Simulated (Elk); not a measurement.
# Optical response of InTe

Aim: the dielectric function of InTe, and the optical constants that follow from it.

Calculated with Elk 11.2.3 (patched build); DFT, PBEsol, all-electron APW+lo, Dirac cores, scalar-relativistic bands with second-variational spin-orbit coupling, independent-particle optical response without local fields.

### 1. Set-up

The structure is cubic, space group Pm-3m (No. 221). Conventional cell: a = 3.610 Å, b = 3.610 Å, c = 3.610 Å, α = 90.00°, β = 90.00°, γ = 90.00°. Nearest to Te lie 8 In at 3.13 Å. Nearest to In lie 8 Te at 3.13 Å. Farther neighbours and most contacts between anions are not listed.

### 2. Ground state

First the ground state: is it a metal or has it a gap?

This step: DFT, PBEsol, all-electron APW+lo, Dirac cores, scalar-relativistic bands with second-variational spin-orbit coupling, ground state (Elk 11.2.3 (patched build)).

elk.in

```
tasks
  0
  120

xctype
  22

nempty
  14

lorbcnd
  .true.

rgkmax
  7.0

spinorb
  .true.

swidth
  0.0018375

maxscl
  100

epsengy
  1e-05

sppath
  './'

avec
  6.821911309899 0.000000000000 0.000000000000
  0.000000000000 6.821911309899 0.000000000000
  0.000000000000 0.000000000000 6.821911309899

atoms
  2
  'Te.in'
  1
  0.500000000000 0.500000000000 0.500000000000   0.000 0.000 0.000
  'In.in'
  1
  0.000000000000 0.000000000000 0.000000000000   0.000 0.000 0.000

ngridk
  7 7 7

vkloff
  0.2500 0.5000 0.6250
```

Command:

```sh
$ OMP_NUM_THREADS=2 elk
```

Numbers of over 12 decimals in the logs are rounded to 6 here.

Log:

```text
┌─────────────────────────┐
│ Elk code version 11.2.3 │
└─────────────────────────┘

All units are atomic (Hartree, Bohr, etc.)

┌─────────────────────────────────────────────────┐
│ Ground-state run starting from atomic densities │
└─────────────────────────────────────────────────┘

Lattice vectors :
   6.821911310       0.000000000       0.000000000
   0.000000000       6.821911310       0.000000000
   0.000000000       0.000000000       6.821911310

Reciprocal lattice vectors :
  0.9210300489       0.000000000       0.000000000
   0.000000000      0.9210300489       0.000000000
   0.000000000       0.000000000      0.9210300489

Unit cell volume      :    317.4813416
Brillouin zone volume :   0.7813064296

Muffin-tin inner radius fraction :   0.1000000000E-01

Nuclei treated as point charges

Species : 1 (Te)
 parameters loaded from : Te.in
 name : tellurium
 nuclear charge    :   -52.00000000
 electronic charge :    52.00000000
 atomic mass :    232600.5708
 muffin-tin radius :    2.600000000
 number of radial points in muffin-tin :   1193
 inner part over the whole radius :   0.9992174838E-02
 number on inner part of muffin-tin    :    851
 approximate nuclear radius :   0.8944870508E-04
 number of mesh points to nuclear radius :    430
 atomic positions (lattice), magnetic fields (Cartesian) :
  1 :   0.00000000  0.00000000  0.00000000    0.00000000  0.00000000  0.00000000

Species : 2 (In)
 parameters loaded from : In.in
 name : indium
 nuclear charge    :   -49.00000000
 electronic charge :    49.00000000
 atomic mass :    209300.4102
 muffin-tin radius :    2.600000000
 number of radial points in muffin-tin :   1193
 inner part over the whole radius :   0.9943151076E-02
 number on inner part of muffin-tin    :    850
 approximate nuclear radius :   0.8768807633E-04
 number of mesh points to nuclear radius :    427
 atomic positions (lattice), magnetic fields (Cartesian) :
  1 :   0.50000000  0.50000000  0.50000000    0.00000000  0.00000000  0.00000000

Total number of atoms per unit cell :    2
Total muffin-tin volume :    147.2443533
 ratio of muffin-tin to unit cell volume :   0.4637889979

Spin treatment :
 spin-polarised
 spin-orbit coupling
 global magnetic field (Cartesian) :    0.000000000       0.000000000       0.000000000
 non-collinear magnetisation

Number of Bravais lattice symmetries :   48
Number of crystal symmetries         :   48
Crystal has inversion symmetry
Real symmetric eigensolver will be used

k-point grid :      7     7     7
k-point offset :   0.2500000000      0.5000000000      0.6250000000
k-point set is reduced with full crystal symmetry group
Total number of k-points :      196

Muffin-tin radius times maximum |G+k| :    7.000000000
 using average radius
Maximum |G+k| for APW functions       :    2.692307692
Maximum (1/2)|G+k|²                   :    3.624260355
Maximum |G| for potential and density :    12.00000000
Constant for pseudocharge density :    8
 order of it for each species :   15  15
 order of it for pair densities of each species (exact exchange by exxq0 0: 15) :   10  10
Radial integration step length :    1

G-vector grid sizes :     27    27    27
Number of G-vectors :     9171

Maximum angular momentum used for
 APW functions            :    8
 outer part of muffin-tin :    6
 inner part of muffin-tin :    2

Total nuclear charge    :   -101.0000000
Total core charge       :    66.00000000
Total valence charge    :    35.00000000
Total excess charge     :    0.000000000
Total electronic charge :    101.0000000

Effective Wigner radius, rₛ :   0.9087325295

Number of empty states         :     28
Total number of valence states :     92
Total number of core states    :     66

Conduction state local-orbitals added automatically
Third-order local-orbitals added for an l without core states : F
Total number of local-orbitals :    130

Exchange-correlation functional :     22     0     0
 PBEsol, Phys. Rev. Lett. 100, 136406 (2008)
 gradient requirement :    1
 generalised gradient approximation (GGA)

Smearing type :    3
 Fermi-Dirac
Smearing width :   0.1837500000E-02
Effective electronic temperature (K) :    580.2366081

Mixing type :    3
 Broyden mixing, J. Phys. A: Math. Gen. 17, L317 (1984)

Kohn-Sham potential initialised from atomic data

┌──────────────────────────────┐
│ Self-consistent loop started │
└──────────────────────────────┘

┌─────────────────┐
│ Loop number : 1 │
└─────────────────┘

Energies :
 Fermi                       :     0.159558
 sum of occupied eigenvalues :     -7670.8407311120
 electron kinetic            :      13359.989629662
 core electron kinetic       :      12982.540338850
 Coulomb                     :     -25704.600621788
 Coulomb potential           :     -20587.423575205
 nuclear-nuclear             :     -1361.1338886525
 electron-nuclear            :     -28129.833764471
 Hartree                     :      3786.3670313360
 Madelung                    :     -15410.888834185
 xc potential                :     -443.40678556887
 xc effective B-field        :    -0.28430613669862E-08
 external B-field            :      0.000000
 exchange                    :     -324.40311140204
 correlation                 :     -6.187228
 electron entropic           :    -0.37956528268675E-03
 total energy                :     -12675.201710817
 (external B-field energy excluded from total)

Density of states at Fermi energy :    34.35181272
 (states/Hartree/unit cell)

Estimated indirect band gap :   0.8303739527E-03
 from k-point 80 to k-point 116
Estimated direct band gap   :   0.1183277119E-01
 at k-point 81

Charges :
 core                        :    66.00000000
 valence                     :    35.00000000
 interstitial                :    3.702327349
 muffin-tins (core leakage)
  species : 1 (Te)
   atom 1                    :    50.02794458     (  0.4174763928E-03)
  species : 2 (In)
   atom 1                    :    47.26972807     (  0.1355393606E-03)
 total in muffin-tins        :    97.29767265
 total calculated charge     :    100.9993931
 total charge                :    101.0000000
 error                       :   0.6068752663E-03

Moments :
 interstitial                :   0.4188345322E-27  0.1168485846E-26 -0.1375180500E-25
 muffin-tins
  species : 1 (Te)
   atom 1                    :   0.2097633356E-22 -0.7889624584E-23  0.6893178272E-23
  species : 2 (In)
   atom 1                    :  -0.2329629605E-23 -0.5614326143E-23 -0.4971933316E-24
 total in muffin-tins        :   0.1864670395E-22 -0.1350395073E-22  0.6395984940E-23
 total moment                :   0.1864712278E-22 -0.1350278224E-22  0.6382233135E-23

┌─────────────────┐
│ Loop number : 2 │
└─────────────────┘

Energies :
 Fermi                       :     0.160771
 sum of occupied eigenvalues :     -7670.7586542615
 electron kinetic            :      13359.934150319
 core electron kinetic       :      12982.481685145
 Coulomb                     :     -25704.635495129
 Coulomb potential           :     -20587.407693322
 nuclear-nuclear             :     -1361.1338886525
 electron-nuclear            :     -28129.918495501
 Hartree                     :      3786.4168890243
 Madelung                    :     -15410.931648468
 xc potential                :     -443.28511125836
 xc effective B-field        :    -0.28395753160976E-08
 external B-field            :      0.000000
 exchange                    :     -324.40502009584
 correlation                 :     -6.187254
 electron entropic           :    -0.37925405029792E-03
 total energy                :     -12675.293998204
 (external B-field energy excluded from total)

Density of states at Fermi energy :    34.29883184
 (states/Hartree/unit cell)

Estimated indirect band gap :   0.8614500471E-03
 from k-point 87 to k-point 116
Estimated direct band gap   :   0.1184936421E-01
 at k-point 81

Charges :
 core                        :    66.00000000
 valence                     :    35.00000000
 interstitial                :    3.701928447
 muffin-tins (core leakage)
  species : 1 (Te)
   atom 1                    :    50.02682035     (  0.4173676163E-03)
  species : 2 (In)
   atom 1                    :    47.27125120     (  0.1354429106E-03)
 total in muffin-tins        :    97.29807155
 total calculated charge     :    100.9993934
 total charge                :    101.0000000
 error                       :   0.6066049151E-03

Moments :
 interstitial                :  -0.1504301430E-24  0.4002327614E-25  0.1087240196E-26
 muffin-tins
  species : 1 (Te)
   atom 1                    :  -0.2218729647E-23 -0.9950548658E-23 -0.4563372789E-23
  species : 2 (In)
   atom 1                    :   0.6441916248E-24 -0.5883847108E-23  0.4066550127E-23
 total in muffin-tins        :  -0.1574538022E-23 -0.1583439577E-22 -0.4968226616E-24
 total moment                :  -0.1724968165E-23 -0.1579437249E-22 -0.4957354214E-24

RMS change in Kohn-Sham potential (target) :   0.4660729824E-01 (  0.1000000000E-05)
Absolute change in total energy (target)   :   0.9228738790E-01 (  0.1000000000E-04)

[... 13 loops left out ...]

┌──────────────────┐
│ Loop number : 16 │
└──────────────────┘

Energies :
 Fermi                       :     0.296527
 sum of occupied eigenvalues :     -7659.0628057255
 electron kinetic            :      13362.075909140
 core electron kinetic       :      12982.747576943
 Coulomb                     :     -25706.009077019
 Coulomb potential           :     -20586.346869219
 nuclear-nuclear             :     -1361.1338886525
 electron-nuclear            :     -28133.699075605
 Hartree                     :      3788.8238872381
 Madelung                    :     -15412.835642410
 xc potential                :     -434.79184564376
 xc effective B-field        :    -0.26694026699078E-08
 external B-field            :      0.000000
 exchange                    :     -324.49398532056
 correlation                 :     -6.188205
 electron entropic           :    -0.38009606852604E-03
 total energy                :     -12674.615738745
 (external B-field energy excluded from total)

Density of states at Fermi energy :    34.19226360
 (states/Hartree/unit cell)

Estimated indirect band gap :   0.6400920747E-03
 from k-point 23 to k-point 125
Estimated direct band gap   :   0.1239539717E-01
 at k-point 110

Charges :
 core                        :    66.00000000
 valence                     :    35.00000000
 interstitial                :    3.661410669
 muffin-tins (core leakage)
  species : 1 (Te)
   atom 1                    :    49.99307314     (  0.4064546071E-03)
  species : 2 (In)
   atom 1                    :    47.34551619     (  0.1304878923E-03)
 total in muffin-tins        :    97.33858933
 total calculated charge     :    100.9994115
 total charge                :    101.0000000
 error                       :   0.5884799046E-03

Moments :
 interstitial                :  -0.4561970947E-23  0.8115744670E-23 -0.1517182106E-22
 muffin-tins
  species : 1 (Te)
   atom 1                    :  -0.1833146597E-23  0.6847477425E-23 -0.1302133685E-22
  species : 2 (In)
   atom 1                    :  -0.9776670533E-24  0.5668096858E-23 -0.2518488972E-23
 total in muffin-tins        :  -0.2810813650E-23  0.1251557428E-22 -0.1553982582E-22
 total moment                :  -0.7372784597E-23  0.2063131895E-22 -0.3071164688E-22

RMS change in Kohn-Sham potential (target) :   0.2478654242E-08 (  0.1000000000E-05)
Absolute change in total energy (target)   :   0.3323984856E-05 (  0.1000000000E-04)

Convergence targets achieved

┌──────────────────┐
│ Loop number : 17 │
└──────────────────┘

Energies :
 Fermi                       :     0.296527
 sum of occupied eigenvalues :     -7659.0628059650
 electron kinetic            :      13362.075908996
 core electron kinetic       :      12982.747576869
 Coulomb                     :     -25706.009077006
 Coulomb potential           :     -20586.346869237
 nuclear-nuclear             :     -1361.1338886525
 electron-nuclear            :     -28133.699075586
 Hartree                     :      3788.8238872327
 Madelung                    :     -15412.835642387
 xc potential                :     -434.79184572089
 xc effective B-field        :    -0.26694026661371E-08
 external B-field            :      0.000000
 exchange                    :     -324.49398532023
 correlation                 :     -6.188205
 electron entropic           :    -0.38009606850434E-03
 total energy                :     -12674.615738875
 (external B-field energy excluded from total)

Density of states at Fermi energy :    34.19226360
 (states/Hartree/unit cell)

Estimated indirect band gap :   0.6400920666E-03
 from k-point 23 to k-point 125
Estimated direct band gap   :   0.1239539716E-01
 at k-point 110

Charges :
 core                        :    66.00000000
 valence                     :    35.00000000
 interstitial                :    3.661410667
 muffin-tins (core leakage)
  species : 1 (Te)
   atom 1                    :    49.99307314     (  0.4064546070E-03)
  species : 2 (In)
   atom 1                    :    47.34551619     (  0.1304878929E-03)
 total in muffin-tins        :    97.33858933
 total calculated charge     :    100.9994115
 total charge                :    101.0000000
 error                       :   0.5884799054E-03

Moments :
 interstitial                :   0.1996142845E-22  0.9625752363E-23 -0.1021917167E-22
 muffin-tins
  species : 1 (Te)
   atom 1                    :   0.1402918653E-22 -0.2088187894E-23 -0.4482929024E-23
  species : 2 (In)
   atom 1                    :  -0.7991365754E-23  0.1805017672E-24 -0.3623392382E-25
 total in muffin-tins        :   0.6037820780E-23 -0.1907686127E-23 -0.4519162947E-23
 total moment                :   0.2599924923E-22  0.7718066236E-23 -0.1473833461E-22

┌──────────────────────────────┐
│ Self-consistent loop stopped │
└──────────────────────────────┘

Warning : core states of species 1 leak from the muffin-tin :   0.4064546070E-03

Warning : core states of species 2 leak from the muffin-tin :   0.1304878929E-03

Wrote STATE.OUT
```

Wall time 8.6 min (2 threads of Arm Neoverse V2, shared host); peak memory 0.24 GiB; 17 min of CPU time.

Read-outs, printed or worked out from the files:

* total energy: -12675 Ha
* Fermi energy: 8.069 eV
* DOS at the Fermi level: 1.257 states/eV/cell
* total moment: 2.60e-23, 7.72e-24, -1.47e-23 μB

There are states at the Fermi level within the smearing, so the occupations stay smeared and the carriers get a Drude term.

(Continued in part 2 of 2.)

[Machine, clock and banner lines and Python warnings are left out of the logs.]

[Logs are printed without paths, hosts, clocks, repeated set-up lines and the standing remarks that a program may print on its own settings, such as how far it seeks lower states.]

[Hosts, paths, dates, database ids (printed as entryN), source tags and the programs' standing remarks are cut or masked in the printed files.]
